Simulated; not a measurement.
# H_Cl in AgCl (Fm-3m), charge 0, part 2 of 2

Wanted: the geometry of H_Cl at charge 0 in AgCl (Fm-3m), and the states that it brings. We take a cell of 54 host atoms with 1 Cl taken out and 1 H put in.

Plane-wave PAW DFT, r2SCAN; relaxation and single points of a defect supercell.

So far: The structure; Relaxing the atoms, r2SCAN.

### Step 3. Single point

Level of this step: plane-wave PAW DFT, r2SCAN; single point of a neutral defect supercell on the structure relaxed with r2SCAN; PAW set soft_1.

Defect states can disperse in a cell of this size, so the energy is taken again at a 2×2×2 shifted mesh, on the relaxed structure. This run also reports how far each state near the gap is spread.

The sampling is now a 2×2×2 shifted mesh.

q0.point/input.yaml

```yaml
crystal:
  checkpoint: "../q0.relax.run"
  host: checkpoint
basis:
  ecutwfc: 500
  xc_grid: 2
hamiltonian:
  xc: r2scan
  pseudopotentials: { kind: paw, paw: { folder: soft_1 } }
kpoints:
  mp_grid: { grid: [2, 2, 2], shift: [0.5, 0.5, 0.5] }
scf:
  occupations: { method: fermi_dirac, width: 0.01 }
  max_iter: 60
output:
  forces: true
  eigenvalues: true
  charged_corrections:
    epsilon: 5.33
    static_epsilon: 16.41
    defect_position: [0.5, 0.5, 0.5]
  eigenstates: { localisation: true }
  populations: true
  band_densities: [{ bands: [v1, v1] }, { bands: [c1, c1] }]
  write_density: true
  write_potential: true
  volumetric_format: npy
  elf: true
checkpoint:
  read: "../q0.relax.run"
  write: "../q0.point.run"
  compress: false
  write_wavefunctions: false
  write_every: 100000
```

On the command line:

```bash
> dft run input.yaml --threads 4 --pin off --max-ram 15073MiB --backend cpu --events-out ev --progress --plain --runs-dir out
```

Numbers of over 12 decimals in the logs are rounded to 6 here.

The program printed:

```text
[...]
crystal.checkpoint: the structure is that of <dir>, a `relax` run, at its step 20: its result, under r2scan at a charge of 0 e; 54 atoms read, 0 with a starting moment; crystal.structure_sha256 for this input is
[...]
Crystal: 54 atoms, lattice volume = 1151.026 Å³
Basis set: ecut = 500 eV, 29123 PW (Γ), exchange–correlation on 180×180×180 points (8 copies of the dense FFT grid, shifted against one another)
Bands: 418, of which v1, the nominal top of the filled ones, is band 348 counted from 1 (347 counted from 0)
Symmetry: 1 space group operations
[...]
k-points: 4 of 8 (time reversal used)
[...]
Stability of the state it starts from, as read at its close in the unpolarized treatment: not read negative (Ritz values of 1 − χ₀K, real part plus size of imaginary part, from 1.0 to 1.5, by its mixing steps under no symmetry)
[...]
SCF iter   7: F=-233528.256737 eV  HF=-233528.256737 eV  |F-HF|=2.46e-8  |Δ(HF+E_count)|=   4.25e-9  Δρ=1.91e-6  dr2=3.97e-8  dr2_τ=2.71e-9  ethr=1.44e-11  ⟨swp⟩=11.8  Hψ=11731  notcnv=0
SCF 1 converged in 7 iterations: F = -233528.256737 eV  dr2 = 3.97e-8
[...]
SCF converged after 7 iterations
Free energy (F): -233528.256737 eV
[...]
Internal energy: -233528.256737 eV  (E = F + TS)
E sigma→0 (E₀):  -233528.256737 eV
Fermi energy:    8.540884 eV
[...]
--- Forces (eV/Å), atoms counted from 1 ---
  atom   1  Ag     0.00240133    -0.00422870     0.00006480
  atom   2  Cl    -0.00209698     0.00441936     0.00346085
  [... 7 atoms left out ...]
  atom  10  Cl     0.00366703    -0.00104928     0.00753144
  [... 1 atom left out ...]
  atom  12  Cl    -0.00788687    -0.00265112     0.00987782
  [... 15 atoms left out ...]
  atom  28  H      0.01589981    -0.01375405    -0.00014707
  atom  29  Ag    -0.00744051    -0.00340575    -0.02858623
  [... 3 atoms left out ...]
  atom  33  Ag    -0.00653572    -0.02311938    -0.00630425
  atom  34  Cl     0.00223476    -0.00369660    -0.00706256
  atom  35  Ag     0.02314920     0.00711440     0.00711690
  [... 9 atoms left out ...]
  atom  45  Ag    -0.00466101    -0.02704008    -0.01047386
  [... 1 atom left out ...]
  atom  47  Ag     0.02672244     0.00737577     0.00964121
  [... 3 atoms left out ...]
  atom  51  Ag     0.00521455     0.00802287     0.02857642
  [... 3 atoms left out ...]
  max |Σ_I F_I| component: 1.99e-3 eV/Å
--- Band table (eV) ---
[...]
[... further k-points left out ...]
--- Löwdin populations: 54 sites ---
  site symbol       q [e]
     0     Ag     18.4209
     1     Cl      7.5262
  [... 7 atoms left out ...]
     9     Cl      7.5263
  [... 1 atom left out ...]
    11     Cl      7.5255
  [... 15 atoms left out ...]
    27      H      1.3169
    28     Ag     18.4173
  [... 3 atoms left out ...]
    32     Ag     18.4258
    33     Cl      7.5264
    34     Ag     18.4258
  [... 9 atoms left out ...]
    44     Ag     18.3931
  [... 1 atom left out ...]
    46     Ag     18.3932
  [... 3 atoms left out ...]
    50     Ag     18.4173
  [... 3 atoms left out ...]
  spilling = 0.002936 (of n_electrons = 696.000000)
--- Band densities, each state counted as filled ---
  window                                       electrons  max residual (eV)  cut levels
  bands: [v1, v1]                               2.000000             1.5e-9           0
  bands: [c1, c1]                               2.000000             1.3e-4           0
```

The job ended after 98 s (4 threads of Intel Xeon 6975P-C (Granite Rapids), shared host; peak memory 9.8 GiB; 6.4 min of CPU time).

Under r2SCAN at a 2×2×2 shifted mesh the largest force component on this structure is 0.03 eV/Å.

From eigenstates.tsv, first k-point; energies on the run's zero. The participation number counts the atoms that a state is spread over, of 54; bands count from 0.

| spin | band | energy (eV) | occupation | participation | largest share on | share |
| --- | --- | --- | --- | --- | --- | --- |
| both | 342 | 7.296 | 2.00 | 35.1 | Ag1 | 0.08 |
| both | 343 | 7.377 | 2.00 | 40.1 | Ag27 | 0.05 |
| both | 344 | 7.403 | 2.00 | 34.1 | Ag21 | 0.05 |
| both | 345 | 7.411 | 2.00 | 38.9 | Ag21 | 0.05 |
| both | 346 | 7.475 | 2.00 | 36.7 | Ag9 | 0.04 |
| both | 347 | 7.481 | 2.00 | 31.3 | Ag9 | 0.06 |
| both | 348 | 9.594 | 0.00 | 51.2 | Ag15 | 0.03 |
| both | 349 | 10.431 | 0.00 | 15.7 | Ag35 | 0.12 |
| both | 350 | 10.610 | 0.00 | 24.8 | Ag47 | 0.08 |
| both | 351 | 10.924 | 0.00 | 12.2 | Ag29 | 0.18 |
| both | 352 | 11.283 | 0.00 | 31.6 | Ag43 | 0.08 |

Under r2SCAN at the first k-point of a 2×2×2 shifted mesh, the highest filled state is spread over 31 of 54 atoms, and the lowest empty one, 2.11 eV above it, is spread over 51 of 54 atoms.

Löwdin populations of the atoms near the centre, and their excess over far atoms of the same element, which can also hold differences between inequivalent host sites (the log counts sites from 0):

| atom | distance from the centre (Å) | electrons | excess |
| --- | --- | --- | --- |
| H28 | 0.75 | 1.317 | - |
| Ag29 | 1.61 | 18.417 | 0.021 |
| Ag51 | 1.61 | 18.417 | 0.021 |
| Ag47 | 2.38 | 18.393 | -0.003 |
| Ag45 | 2.39 | 18.393 | -0.003 |
| Ag35 | 2.62 | 18.426 | 0.029 |
| Ag33 | 2.63 | 18.426 | 0.029 |
| Cl34 | 3.75 | 7.526 | -0.003 |

Smooth density of the highest filled band in the ab plane at fractional z = 0.500, through the centre, with atoms of Cl and H within 0.45 Å of it.

Ten steps, logarithmic in the rise over the least value, from '0' (0.00 × 1e-2 Å⁻³) to '9' (1.29 × 1e-2 Å⁻³), each cell a mean:
```
000000000000000000000011233210000
001222100000012220000023577642000
012444320000124543100014689975200
002344442000024543310002589887520
000244554200012456642000258999752
100013454210000257763100025899863
100001222100000024543100002467653
000000000000011111121000000123321
000000000000111222200012333310000
001232100011112222221024677753100
012454321011222221121114689986310
001354454112222334322102589988630
000133576411231245653210368988752
100002466520122125774211136898753
100000133320011123454211112466542
001100000000011111222111111122210
023331000000233310111111233210000
135775310001367764211112456642000
146898753101479998631113578886410
036898887411369989974112578899741
113687899631147888985311369989863
201246898641013678875310136898764
100012456531000135554200002466542
000000122210000001222100000123321
```
Columns run along a (11.8 Å), rows up along b (11.8 Å). Atoms in or near the plane, at fractional coordinates: Cl at (0.17, 0.16), Cl at (0.18, 0.49), Cl at (0.17, 0.83), Cl at (0.50, 0.16), H at (0.56, 0.44), Cl at (0.51, 0.82), Cl at (0.85, 0.15), Cl at (0.84, 0.50), Cl at (0.84, 0.83).

Smooth density of the lowest empty band in the ab plane at fractional z = 0.500, through the centre, with atoms of Cl and H within 0.45 Å of it.

Values in units of 1e-2 Å⁻³, 13 rows by 16 columns, each cell a mean:
```
0.3 0.3 0.2 0.1 0.1 0.1 0.1 0.1 0.2 0.2 0.1 0.1 0.0 0.1 0.1 0.2
0.2 0.2 0.2 0.4 0.1 0.1 0.1 0.4 0.3 0.2 0.2 0.1 0.2 0.3 0.1 0.1
0.1 0.1 0.7 1.8 0.3 0.2 0.2 1.0 0.9 0.3 0.1 0.1 0.1 0.4 0.4 0.1
0.1 0.1 0.1 0.3 0.2 0.6 0.8 0.4 0.3 0.1 0.0 0.1 0.1 0.1 0.1 0.0
0.1 0.1 0.1 0.2 0.7 1.2 1.4 1.0 0.4 0.1 0.1 0.1 0.0 0.1 0.1 0.1
0.1 0.1 0.6 0.4 0.5 1.2 1.2 0.8 0.4 0.3 0.1 0.0 0.1 0.3 0.1 0.1
0.2 0.2 0.5 1.1 0.3 0.5 0.5 0.4 0.6 0.7 0.2 0.1 0.1 0.5 0.5 0.1
0.1 0.2 0.3 0.3 0.1 0.1 0.2 0.3 1.1 3.4 1.0 0.3 0.1 0.2 0.2 0.0
0.1 0.1 0.1 0.1 0.1 0.1 0.1 0.1 0.2 0.8 0.9 0.5 0.2 0.1 0.1 0.1
0.1 0.1 0.1 0.1 0.1 0.1 0.0 0.0 0.1 0.2 0.3 0.2 0.1 0.1 0.1 0.1
0.1 0.1 0.4 0.3 0.0 0.1 0.1 0.4 0.3 0.1 0.1 0.1 0.2 0.5 0.3 0.1
0.1 0.1 0.2 0.4 0.1 0.1 0.1 0.3 0.6 0.2 0.0 0.1 0.1 0.4 0.6 0.1
0.2 0.2 0.1 0.1 0.1 0.1 0.1 0.1 0.1 0.0 0.1 0.1 0.1 0.1 0.1 0.2
```
Columns run along a (11.8 Å), rows up along b (11.8 Å). Atoms in or near the plane, at fractional coordinates: Cl at (0.17, 0.16), Cl at (0.18, 0.49), Cl at (0.17, 0.83), Cl at (0.50, 0.16), H at (0.56, 0.44), Cl at (0.51, 0.82), Cl at (0.85, 0.15), Cl at (0.84, 0.50), Cl at (0.84, 0.83).

Valence density in the ab plane at fractional z = 0.500, through the centre, with atoms of Cl and H within 0.45 Å of it. It is the smooth field of the valence electrons, not physical close to the nuclei.

Ten even steps from '0' (0.0 e/Å³) to '9' (1.6 e/Å³), each cell a mean:
```
000000000000000000000000000000000
001222100000001110000000122200000
002588620000014664100000268852000
001596773000016988620000269687200
000278796100003876951000037879510
000025785200001378962000002577410
000000122100000013321000000012110
000000000000000000000000000000000
000000000000000012100000000000000
000122100000000024420000133210000
001478631000000012431000269862000
001398785101121011221000269677300
000158798311244213421000037889510
000014786310134322662100002477410
000000122100001111221100000011100
000000000000000000000000000000000
000000000000000000000000000000000
001232100000012321000000112110000
002698630000026986200000147752000
001696783000027968720000159788300
000278796100003788951000027869720
000025775200000257741000002588620
000000121100000001210000000022210
000000000000000000000000000000000
```
Columns run along a (11.8 Å), rows up along b (11.8 Å). Atoms in or near the plane, at fractional coordinates: Cl at (0.17, 0.16), Cl at (0.18, 0.49), Cl at (0.17, 0.83), Cl at (0.50, 0.16), H at (0.56, 0.44), Cl at (0.51, 0.82), Cl at (0.85, 0.15), Cl at (0.84, 0.50), Cl at (0.84, 0.83).

From the caveats of place-levels on the r2SCAN run of this state at a 2×2×2 shifted mesh, each cut to its opening words:

- charge 0: its alignment with the host at atomic sites is doubtful: the cell is too small to show whether the defect's potential has decayed: take a larger one

### Step 4. Summary of results

| Item | Value |
| --- | --- |
| charge | 0 |
| total moment | none, the run has no spin polarisation |
| energy gained in the first finished relaxation of this state as set up | 1.90 eV, from the randomly displaced start |
| largest displacement from the ideal sites | 1.19 Å |
| neighbours of H28 | Ag 1.85, Ag 1.85, Ag 1.92, Ag 1.92, Ag 3.19, Ag 3.20 Å |
| move of H28 off its site | 0.75 Å |
| highest filled state at the first k-point | spread over 31 of 54 atoms |
| lowest empty state at the first k-point | 2.11 eV above it, spread over 51 of 54 atoms |

**Reading.** At charge 0 the cell relaxes by 1.90 eV from its start (a figure that depends in part on that start) in its first finished relaxation; after the last one (r2SCAN) atoms stand up to 1.19 Å from the ideal sites; at the first k-point the highest filled state is spread over 31 of 54 atoms and the lowest empty one lies 2.11 eV above it. place-levels (r2SCAN) holds charge 0 at 0 μB, and puts (+1/0) at 0.00 eV (with band filling) and (0/−1) at 1.85 eV (with band filling) above the valence top, with a gap of 1.47 eV. The energy fell by 1.896 eV from the randomly displaced start; against the sites as typed, Ag51 ends farthest off, by 1.19 Å, once the mean shift is taken out. H28 ends 0.75 Å from where it was put, so the defect's name tells the start alone. Keep in mind: r2SCAN makes the gap too small and tends to spread out bound carriers; spin–orbit coupling, which can matter with heavy atoms, is left out.

[Logs are printed without paths, hosts, clocks, repeated set-up lines and the standing remarks that a program may print on its own settings, such as how far it seeks lower states.]

[Hosts, paths, dates, database ids (printed as entryN), source tags and the programs' standing remarks are cut or masked in the printed files.]

[A defect's name tells the site on which it was built; relaxed atoms can leave that site.]

[For some hosts the program warned that the k-mesh of the response run may be too coarse for force constants and the static dielectric constant; such warnings are not shown here.]
